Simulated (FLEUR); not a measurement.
# Magnetic state of GdBi from several starts

A self-consistent run ends on one state, which hangs on the start. Several orders of GdBi are started in FLEUR and their energies compared.

Calculated with FLEUR MaX-R8.1; PBE with U = 6 eV on Gd f; all-electron FLAPW, Dirac cores, scalar-relativistic bands.

Report form: the programs' logs are mostly left out.

### 1. Set-up

It takes space group Fm-3m (No. 225, cubic). The conventional cell has a = 6.388 Å, b = 6.388 Å, c = 6.388 Å, α = 90.00°, β = 90.00°, γ = 90.00°. Nearest to Gd lie 6 Bi at 3.19 Å. Bi has 6 Gd at 3.19 Å nearest. Farther neighbours are not listed.

Structure file:

```cif
data_structure
_symmetry_space_group_name_H-M 'Fm-3m'
_symmetry_Int_Tables_number 225
_cell_length_a 6.3883
_cell_length_b 6.3883
_cell_length_c 6.3883
_cell_angle_alpha 90.000
_cell_angle_beta 90.000
_cell_angle_gamma 90.000
_cell_volume 260.71
loop_
_atom_site_label
_atom_site_type_symbol
_atom_site_symmetry_multiplicity
_atom_site_Wyckoff_symbol
_atom_site_fract_x
_atom_site_fract_y
_atom_site_fract_z
_atom_site_occupancy
Gd1 Gd 4 a 0.00000 0.00000 0.00000 1
Bi1 Bi 4 b 0.50000 0.00000 0.00000 1
```

The cell comes from a database of computed structures and need not be the stable phase.

### 2. Start 1: ferro +

The parallel start is the test of whether parallel moments hold. The U counters the self-interaction that shrinks the moments of a localised shell.

The file n_mmp_mat seeds the f occupations with whole cubic orbitals by Hund's first rule, so that the U acts from the first pass. inpgen writes inp.xml from crystal.txt; cutoffs, mixing, functional, smearing and local orbitals are then set in the file. The k list default-1 (kpts.xml, not shown) is a Γ-centred 6×6×6 mesh; where the ranks do not divide the number of points, some are split in two of half the weight.

Contents of inp.xml:

```
<?xml version="1.0" encoding="UTF-8" standalone="no"?>
<fleurInput fleurInputVersion="0.39">
   <comment>
      GdBi
   </comment>
   <calculationSetup>
      <cutoffs Kmax="3.6" Gmax="10.8" GmaxXC="10.8" numbands="0"/>
      <scfLoop itmax="130" minDistance="0.0001" maxIterBroyd="15" imix="Anderson" alpha="0.05" precondParam="0.0" spinf="2.0" sdNocoIR="T"/>
      <coreElectrons ctail="T" frcor="F" kcrel="0" coretail_lmax="0"/>
      <xcFunctional name="pbe" relativisticCorrections="F"/>
      <magnetism jspins="2"/>
      <soc l_soc="F" theta="0.0" phi="0.0" spav="F"/>
      <expertModes spex="0" secvar="F"/>
      <geometryOptimization l_f="F" forcealpha="1.0" forcemix="BFGS" epsdisp="0.00001" epsforce="0.00001"/>
      <ldaU l_linMix="F" mixParam="0.05" spinf="1.0"/>
   </calculationSetup>
   <cell>
      <bzIntegration valenceElectrons="33.0" mode="hist" fermiSmearingEnergy="0.00110248">
         <kPointListSelection listName="default-1"/>
         <xi:include xmlns:xi="http://www.w3.org/2001/XInclude" href="kpts.xml"> </xi:include>
      </bzIntegration>
      <xi:include xmlns:xi="http://www.w3.org/2001/XInclude" href="sym.xml"> </xi:include>
      <bulkLattice scale="1.0">
         <bravaisMatrix>
            <row-1>    0.0000000000000000     6.0360663268281591     6.0360663268281591</row-1>
            <row-2>    6.0360663268281591     0.0000000000000000     6.0360663268281591</row-2>
            <row-3>    6.0360663268281591     6.0360663268281591     0.0000000000000000</row-3>
         </bravaisMatrix>
      </bulkLattice>
   </cell>
   <atomSpecies>
      <species name="Gadolinium7.001" element="Gd" atomicNumber="64">
         <mtSphere radius="2.8" gridPoints="925" logIncrement="0.014"/>
         <atomicCutoffs lmax="10" lnonsphr="8"/>
         <electronConfig flipSpins="F">
            <coreConfig>(1s1/2) (2s1/2) (2p1/2) (2p3/2) (3s1/2) (3p1/2) (3p3/2) (4s1/2) (3d3/2) (3d5/2) (4p1/2) (4p3/2) (4d3/2) (4d5/2)</coreConfig>
            <valenceConfig>(5s1/2) (5p1/2) (5p3/2) (6s1/2) (4f5/2) (4f7/2) (5d3/2) (5d5/2)</valenceConfig>
            <stateOccupation state="(4f5/2)" spinUp="2.5005" spinDown="0.4995"/>
            <stateOccupation state="(4f7/2)" spinUp="4.0" spinDown="0.0"/>
            <stateOccupation state="(5d3/2)" spinUp="0.4" spinDown="0.0"/>
            <stateOccupation state="(5d5/2)" spinUp="0.6" spinDown="0.0"/>
         </electronConfig>
         <energyParameters s="6" p="6" d="5" f="4"/>
         <ldaU l="3" U="6.0" J="0.0" l_amf="F"/>
         <lo type="SCLO" l="0" n="5" eDeriv="0"/>
         <lo type="SCLO" l="1" n="5" eDeriv="0"/>
      </species>
      <species name="Bismuth (Bi)" element="Bi" atomicNumber="83">
         <mtSphere radius="2.8" gridPoints="925" logIncrement="0.015"/>
         <atomicCutoffs lmax="10" lnonsphr="8"/>
         <electronConfig flipSpins="F">
            <coreConfig>(1s1/2) (2s1/2) (2p1/2) (2p3/2) (3s1/2) (3p1/2) (3p3/2) (4s1/2) (3d3/2) (3d5/2) (4p1/2) (4p3/2) (5s1/2) (4d3/2) (4d5/2) (5p1/2) (5p3/2) (4f5/2) (4f7/2)</coreConfig>
            <valenceConfig>(6s1/2) (5d3/2) (5d5/2) (6p1/2) (6p3/2)</valenceConfig>
            <stateOccupation state="(6p1/2)" spinUp="0.500000" spinDown="0.500000"/>
            <stateOccupation state="(6p3/2)" spinUp="1.000000" spinDown="1.000000"/>
         </electronConfig>
         <energyParameters s="6" p="6" d="6" f="5"/>
         <lo type="SCLO" l="2" n="5" eDeriv="0"/>
      </species>
   </atomSpecies>
   <atomGroups>
      <atomGroup species="Gadolinium7.001">
         <relPos label="                   1">.0000000000 .0000000000 .0000000000</relPos>
         <force calculate="T" relaxXYZ="TTT"/>
      </atomGroup>
      <atomGroup species="Bismuth (Bi)">
         <relPos label="                   2">1.000/2.000 1.000/2.000 1.000/2.000</relPos>
         <force calculate="T" relaxXYZ="TTT"/>
      </atomGroup>
   </atomGroups>
   <output dos="F" band="F" slice="F">
      <bandDOS minEnergy="-.5*Htr" maxEnergy="0.5*Htr" sigma="0.015" storeEVData="T"/>
      <plotting iplot="0" polar="F">
         <plot TwoD="T" vec1="  1.0  0.0  0.0" vec2="  0.0  1.0  0.0" vec3="  0.0  0.0  1.0" zero="  0.0  0.0  0.0" file="plot"/>
      </plotting>
      <moessbauerParams electricFieldGradient="F" isomerShift="F" coreHyperfine="F" valenceHyperfine="F"/>
   </output>
</fleurInput>
```

Contents of crystal.txt:

```
GdBi
&input film=F cartesian=F /
0.00000000000  3.19414874370  3.19414874370
3.19414874370  0.00000000000  3.19414874370
3.19414874370  3.19414874370  0.00000000000
1.8897261246
1.0 1.0 1.0

2
64 0.00000000000  0.00000000000  0.00000000000 : 7.001
83 0.50000000000  0.50000000000  0.50000000000

&kpt div1=6 div2=6 div3=6 gamma=T /
```

On the command line:

```console
> OMP_NUM_THREADS=1 inpgen -f crystal.txt > inpgen.log  # inp.xml is then edited as shown
> OMP_NUM_THREADS=1 mpirun -n 4 fleur_MPI > fleur.log
```

It took 17 s on 4 MPI ranks of Intel Xeon Platinum 8375C at 2.90GHz (Ice Lake), shared host; peak memory 0.28 GiB.

This step gave:

* free energy: -894225.4670 eV
* program's band gap on this mesh (in a metal only a level spacing): 0 eV
* magnetization: 7.053 μB
* final state: ferromagnetic, with opposed induced moments
* largest moment: 7.081 μB

After 18 cycles the largest moment stands at 7.08 μB.

### 3. Start 2: antiferro q=(0,1/2,1/2) +-

Another pattern of signs weighs the neighbour shells otherwise.

The cell is doubled to 4 atoms to hold this order. The mesh is halved along the doubled vector, so that both cells sample the same points. The k list default-1 (kpts.xml, not shown) is a Γ-centred 6×3×6 mesh.

Changes to inp.xml since step 2:

```diff
@@ -17,3 +17,3 @@
    <cell>
-      <bzIntegration valenceElectrons="33.0" mode="hist" fermiSmearingEnergy="0.00110248">
+      <bzIntegration valenceElectrons="66.0" mode="hist" fermiSmearingEnergy="0.00110248">
          <kPointListSelection listName="default-1"/>
@@ -25,4 +25,4 @@
             <row-1>    0.0000000000000000     6.0360663268281591     6.0360663268281591</row-1>
-            <row-2>    6.0360663268281591     0.0000000000000000     6.0360663268281591</row-2>
-            <row-3>    6.0360663268281591     6.0360663268281591     0.0000000000000000</row-3>
+            <row-2>   12.0721326536563183     0.0000000000000000    12.0721326536563183</row-2>
+            <row-3>   12.0721326536563183     6.0360663268281591     6.0360663268281591</row-3>
          </bravaisMatrix>
@@ -41,2 +41,18 @@
             <stateOccupation state="(5d5/2)" spinUp="0.6" spinDown="0.0"/>
+         </electronConfig>
+         <energyParameters s="6" p="6" d="5" f="4"/>
+         <ldaU l="3" U="6.0" J="0.0" l_amf="F"/>
+         <lo type="SCLO" l="0" n="5" eDeriv="0"/>
+         <lo type="SCLO" l="1" n="5" eDeriv="0"/>
+      </species>
+      <species name="Gadolinium-7.001" element="Gd" atomicNumber="64">
+         <mtSphere radius="2.8" gridPoints="925" logIncrement="0.014"/>
+         <atomicCutoffs lmax="10" lnonsphr="8"/>
+         <electronConfig flipSpins="F">
+            <coreConfig>(1s1/2) (2s1/2) (2p1/2) (2p3/2) (3s1/2) (3p1/2) (3p3/2) (4s1/2) (3d3/2) (3d5/2) (4p1/2) (4p3/2) (4d3/2) (4d5/2)</coreConfig>
+            <valenceConfig>(5s1/2) (5p1/2) (5p3/2) (6s1/2) (4f5/2) (4f7/2) (5d3/2) (5d5/2)</valenceConfig>
+            <stateOccupation state="(4f5/2)" spinUp="0.4995" spinDown="2.5005"/>
+            <stateOccupation state="(4f7/2)" spinUp="0.0" spinDown="4.0"/>
+            <stateOccupation state="(5d3/2)" spinUp="0.0" spinDown="0.4"/>
+            <stateOccupation state="(5d5/2)" spinUp="0.0" spinDown="0.6"/>
          </electronConfig>
@@ -65,4 +81,12 @@
       </atomGroup>
+      <atomGroup species="Gadolinium-7.001">
+         <relPos label="                   2">.0000000000 1.000/2.000 .0000000000</relPos>
+         <force calculate="T" relaxXYZ="TTT"/>
+      </atomGroup>
       <atomGroup species="Bismuth (Bi)">
-         <relPos label="                   2">1.000/2.000 1.000/2.000 1.000/2.000</relPos>
+         <relPos label="                   3">1.000/2.000 .0000000000 1.000/2.000</relPos>
+         <force calculate="T" relaxXYZ="TTT"/>
+      </atomGroup>
+      <atomGroup species="Bismuth (Bi)">
+         <relPos label="                   4">1.000/2.000 1.000/2.000 1.000/2.000</relPos>
          <force calculate="T" relaxXYZ="TTT"/>
```

Contents of crystal.txt:

```
GdBi
&input film=F cartesian=F /
0.00000000000  3.19414874370  3.19414874370
6.38829748740  0.00000000000  6.38829748740
6.38829748740  3.19414874370  3.19414874370
1.8897261246
1.0 1.0 1.0

4
64 0.00000000000  0.00000000000  0.00000000000 : 7.001
64 0.00000000000  0.50000000000  0.00000000000 : -7.001
83 0.50000000000  0.00000000000  0.50000000000
83 0.50000000000  0.50000000000  0.50000000000

&kpt div1=6 div2=3 div3=6 gamma=T /
```

It took 1.7 min on 4 MPI ranks; peak memory 0.56 GiB.

Spin moment in the muffin-tin sphere by atom:

```csv
atom,spin moment in the muffin-tin sphere (μB)
Gd1,7.11
Gd2,-7.11
Bi3,0.03
Bi4,-0.03
```

Read from the output:

- free energy: -1788450.9419 eV
- program's band gap on this mesh (in a metal only a level spacing): 3.68e-7 eV
- magnetization: 0 μB
- final state: antiferromagnetic

It lies 3.90 meV a seeded atom under the first start, and its largest moment is 7.11 μB against 7.08 μB.

### 4. Order 3, typed as antiferro q=(0,0,1/2) +-

An opposed order shows whether neighbours prefer unlike signs.

This order needs a doubled cell of 4 atoms. The mesh is halved along the doubled vector, so that both cells sample the same points. The k list default-1 (kpts.xml, not shown) is a Γ-centred 6×6×3 mesh.

Changes to inp.xml since step 3:

```diff
@@ -25,4 +25,4 @@
             <row-1>    0.0000000000000000     6.0360663268281591     6.0360663268281591</row-1>
-            <row-2>   12.0721326536563183     0.0000000000000000    12.0721326536563183</row-2>
-            <row-3>   12.0721326536563183     6.0360663268281591     6.0360663268281591</row-3>
+            <row-2>    6.0360663268281591     0.0000000000000000     6.0360663268281591</row-2>
+            <row-3>   12.0721326536563183    12.0721326536563183     0.0000000000000000</row-3>
          </bravaisMatrix>
@@ -82,3 +82,3 @@
       <atomGroup species="Gadolinium-7.001">
-         <relPos label="                   2">.0000000000 1.000/2.000 .0000000000</relPos>
+         <relPos label="                   2">.0000000000 .0000000000 1.000/2.000</relPos>
          <force calculate="T" relaxXYZ="TTT"/>
@@ -86,7 +86,4 @@
       <atomGroup species="Bismuth (Bi)">
-         <relPos label="                   3">1.000/2.000 .0000000000 1.000/2.000</relPos>
-         <force calculate="T" relaxXYZ="TTT"/>
-      </atomGroup>
-      <atomGroup species="Bismuth (Bi)">
-         <relPos label="                   4">1.000/2.000 1.000/2.000 1.000/2.000</relPos>
+         <relPos label="                   3">1.000/2.000 1.000/2.000 1.000/4.000</relPos>
+         <relPos label="                   4">1.000/2.000 1.000/2.000 -1.000/4.000</relPos>
          <force calculate="T" relaxXYZ="TTT"/>
```

Contents of crystal.txt:

```
GdBi
&input film=F cartesian=F /
0.00000000000  3.19414874370  3.19414874370
3.19414874370  0.00000000000  3.19414874370
6.38829748740  6.38829748740  0.00000000000
1.8897261246
1.0 1.0 1.0

4
64 0.00000000000  0.00000000000  0.00000000000 : 7.001
64 0.00000000000  0.00000000000  0.50000000000 : -7.001
83 0.50000000000  0.50000000000  0.25000000000
83 0.50000000000  0.50000000000  0.75000000000

&kpt div1=6 div2=6 div3=3 gamma=T /
```

Elapsed: 89 s, on 4 MPI ranks; peak memory 0.56 GiB; 5.9 min of CPU time.

Spin moment in the muffin-tin sphere by atom:

```
atom  spin moment in the muffin-tin sphere (μB)
 Gd1                                       7.14
 Gd2                                      -7.14
 Bi3                                       0.00
 Bi4                                       0.00
```

This step gave:

- free energy: -1788450.9578 eV
- program's band gap on this mesh (in a metal only a level spacing): 0.05895 eV
- magnetization: 0 μB
- final state: antiferromagnetic

It lies 11.9 meV a seeded atom under the first start, and its largest moment is 7.14 μB against 7.08 μB.

### 5. A faulty input

A slip in the input shows what the program catches and what it lets pass.

Changes to inp.xml since step 2:

```diff
@@ -7,3 +7,3 @@
       <cutoffs Kmax="3.6" Gmax="10.8" GmaxXC="10.8" numbands="0"/>
-      <scfLoop itmax="130" minDistance="0.0001" maxIterBroyd="15" imix="Anderson" alpha="0.05" precondParam="0.0" spinf="2.0" sdNocoIR="T"/>
+      <scfLoop itmax="50" minDistance="0.0001" maxIterBroyd="15" imix="Anderson" alpha="0.05" precondParam="0.0" spinf="2.0" sdNocoIR="T"/>
       <coreElectrons ctail="T" frcor="F" kcrel="0" coretail_lmax="0"/>
```

Changes to crystal.txt since step 2:

```diff
@@ -12,2 +12,2 @@
 
-&kpt div1=6 div2=6 div3=6 gamma=T /
+&kpt div1=1 div2=1 div3=1 gamma=T /
```

On the command line:

```console
> OMP_NUM_THREADS=1 inpgen -f crystal.txt > inpgen.log  # inp.xml is then edited as shown
> OMP_NUM_THREADS=4 fleur_MPI > fleur.log
```

Run time: 18 s. Hardware: 1 MPI rank; peak memory 0.1 GiB.

Convergence was reached, yet the input spoils the result.

The fault in the input: one k-point for a small cell.

The two runs compared:

```csv
quantity,this run,first run,difference
largest moment (μB),8.1878,7.0813,1.11
magnetization (μB),7,7.0527,-0.0527
free energy (eV),-894212.52,-894225.47,13.0
```

One result that differs is the largest moment, 8.19 μB against 7.08 μB.

A single point can't sample the zone of a small cell; the mesh must follow the cell's size.

### 6. Energies of the orders

Free energies are divided by the number of seeded atoms, so that cells of unlike size compare. Wavevectors q in the names are fractions of the primitive cell's reciprocal vectors.

Orders:

```csv
start,final state,typed order kept,energy over the lowest (meV a seeded atom),largest sphere moment (μB),net moment (μB a primitive cell),mesh matched,CPU time (s)
ferro +,"ferromagnetic, with opposed induced moments",yes,11.88,7.081,7.053,yes,65.8
"antiferro q=(0,1/2,1/2) +-",antiferromagnetic,yes,7.983,7.107,0,yes,411.5
"antiferro q=(0,0,1/2) +-",antiferromagnetic,yes,0,7.136,0,yes,354.8
```

### 7. Spin–orbit coupling, moments along [001]

Spin–orbit coupling ties the spins to the lattice and lets orbital moments form.

A new self-consistent run of the start antiferro q=(0,0,1/2) +-, with the moments along z. Here n_mmp_mat seeds f states of whole m by Hund's three rules.

Changes to inp.xml since step 2:

```diff
@@ -6,3 +6,3 @@
    <calculationSetup>
-      <cutoffs Kmax="3.6" Gmax="10.8" GmaxXC="10.8" numbands="0"/>
+      <cutoffs Kmax="3.6" Gmax="10.8" GmaxXC="10.8" numbands="146"/>
       <scfLoop itmax="130" minDistance="0.0001" maxIterBroyd="15" imix="Anderson" alpha="0.05" precondParam="0.0" spinf="2.0" sdNocoIR="T"/>
@@ -11,3 +11,3 @@
       <magnetism jspins="2"/>
-      <soc l_soc="F" theta="0.0" phi="0.0" spav="F"/>
+      <soc l_soc="T" theta="0.0" phi="0.0" spav="F"/>
       <expertModes spex="0" secvar="F"/>
@@ -17,3 +17,3 @@
    <cell>
-      <bzIntegration valenceElectrons="33.0" mode="hist" fermiSmearingEnergy="0.00110248">
+      <bzIntegration valenceElectrons="66.0" mode="hist" fermiSmearingEnergy="0.00110248">
          <kPointListSelection listName="default-1"/>
@@ -26,3 +26,3 @@
             <row-2>    6.0360663268281591     0.0000000000000000     6.0360663268281591</row-2>
-            <row-3>    6.0360663268281591     6.0360663268281591     0.0000000000000000</row-3>
+            <row-3>   12.0721326536563183    12.0721326536563183     0.0000000000000000</row-3>
          </bravaisMatrix>
@@ -41,2 +41,18 @@
             <stateOccupation state="(5d5/2)" spinUp="0.6" spinDown="0.0"/>
+         </electronConfig>
+         <energyParameters s="6" p="6" d="5" f="4"/>
+         <ldaU l="3" U="6.0" J="0.0" l_amf="F"/>
+         <lo type="SCLO" l="0" n="5" eDeriv="0"/>
+         <lo type="SCLO" l="1" n="5" eDeriv="0"/>
+      </species>
+      <species name="Gadolinium-7.001" element="Gd" atomicNumber="64">
+         <mtSphere radius="2.8" gridPoints="925" logIncrement="0.014"/>
+         <atomicCutoffs lmax="10" lnonsphr="8"/>
+         <electronConfig flipSpins="F">
+            <coreConfig>(1s1/2) (2s1/2) (2p1/2) (2p3/2) (3s1/2) (3p1/2) (3p3/2) (4s1/2) (3d3/2) (3d5/2) (4p1/2) (4p3/2) (4d3/2) (4d5/2)</coreConfig>
+            <valenceConfig>(5s1/2) (5p1/2) (5p3/2) (6s1/2) (4f5/2) (4f7/2) (5d3/2) (5d5/2)</valenceConfig>
+            <stateOccupation state="(4f5/2)" spinUp="0.4995" spinDown="2.5005"/>
+            <stateOccupation state="(4f7/2)" spinUp="0.0" spinDown="4.0"/>
+            <stateOccupation state="(5d3/2)" spinUp="0.0" spinDown="0.4"/>
+            <stateOccupation state="(5d5/2)" spinUp="0.0" spinDown="0.6"/>
          </electronConfig>
@@ -65,4 +81,9 @@
       </atomGroup>
+      <atomGroup species="Gadolinium-7.001">
+         <relPos label="                   2">.0000000000 .0000000000 1.000/2.000</relPos>
+         <force calculate="T" relaxXYZ="TTT"/>
+      </atomGroup>
       <atomGroup species="Bismuth (Bi)">
-         <relPos label="                   2">1.000/2.000 1.000/2.000 1.000/2.000</relPos>
+         <relPos label="                   3">1.000/2.000 1.000/2.000 1.000/4.000</relPos>
+         <relPos label="                   4">1.000/2.000 1.000/2.000 -1.000/4.000</relPos>
          <force calculate="T" relaxXYZ="TTT"/>
```

Contents of crystal.txt:

```
GdBi
&input film=F cartesian=F /
0.00000000000  3.19414874370  3.19414874370
3.19414874370  0.00000000000  3.19414874370
6.38829748740  6.38829748740  0.00000000000
1.8897261246
1.0 1.0 1.0

4
64 0.00000000000  0.00000000000  0.00000000000 : 7.001
64 0.00000000000  0.00000000000  0.50000000000 : -7.001
83 0.50000000000  0.50000000000  0.25000000000
83 0.50000000000  0.50000000000  0.75000000000

&soc 0.0000000 0.0000000 /
&kpt div1=6 div2=6 div3=3 gamma=T /
```

On the command line:

```console
> OMP_NUM_THREADS=1 inpgen -f crystal.txt > inpgen.log  # inp.xml is then edited as shown
> OMP_NUM_THREADS=1 mpirun -n 4 fleur_MPI > fleur.log
```

Wall time 6.9 min (4 MPI ranks); peak memory 1.1 GiB.

Spin moment in the muffin-tin sphere by atom:

| atom | spin moment in the muffin-tin sphere (μB) |
| --- | --- |
| Gd1 | 7.13 |
| Gd2 | -7.13 |
| Bi3 | 0.00 |
| Bi4 | 0.00 |

This step gave:

- free energy: -1788452.6280 eV
- program's band gap on this mesh (in a metal only a level spacing): 1.65e-7 eV
- magnetization: 0 μB
- final state: antiferromagnetic
- orbital moment along the spin: -0.02694 μB

Orbital moment in the sphere, along the spin axis by atom:

| atom | orbital moment in the sphere, along the spin axis (μB) |
| --- | --- |
| Gd1 | -0.0269 |
| Gd2 | 0.0269 |
| Bi3 | 0.0000 |
| Bi4 | 0.0000 |

### 8. Summary of results

```yaml
lowest_state_found: antiferromagnetic (typed antiferro q=(0,0,1/2) +-)
largest_site_spin_moment: 7.14 μB
next_finished_state: antiferromagnetic, 7.98 meV a seeded atom higher
orbital_moment_on_the_atom_of_largest_spin_along_its_spin_spin_orbit_run: -0.0269 μB
spin_plus_orbital_moment: Gd 7.11 μB
```

In words: The lowest state found is antiferromagnetic, reached from the start antiferro q=(0,0,1/2) +-, with moments up to 7.14 μB. The next finished state costs 8.0 meV a seeded atom. The shell is near half filling, where Hund's rules give no orbital moment. This is the lowest of 3 finished starts, no proof of the ground state. The f shell is half filled, so the spin-only picture is fair.

[Logs and program files are shortened in this print: banners, set-up blocks, solver, clock and traceback lines can be left out without a mark of their own.]

[Logs are printed without paths, hosts, clocks, repeated set-up lines and the standing remarks that a program may print on its own settings, such as how far it seeks lower states.]

[Hosts, paths, dates, database ids (printed as entryN), source tags and the programs' standing remarks are cut or masked in the printed files.]

[Where a cell is said to come from a database of computed structures, the database is the Materials Project.]
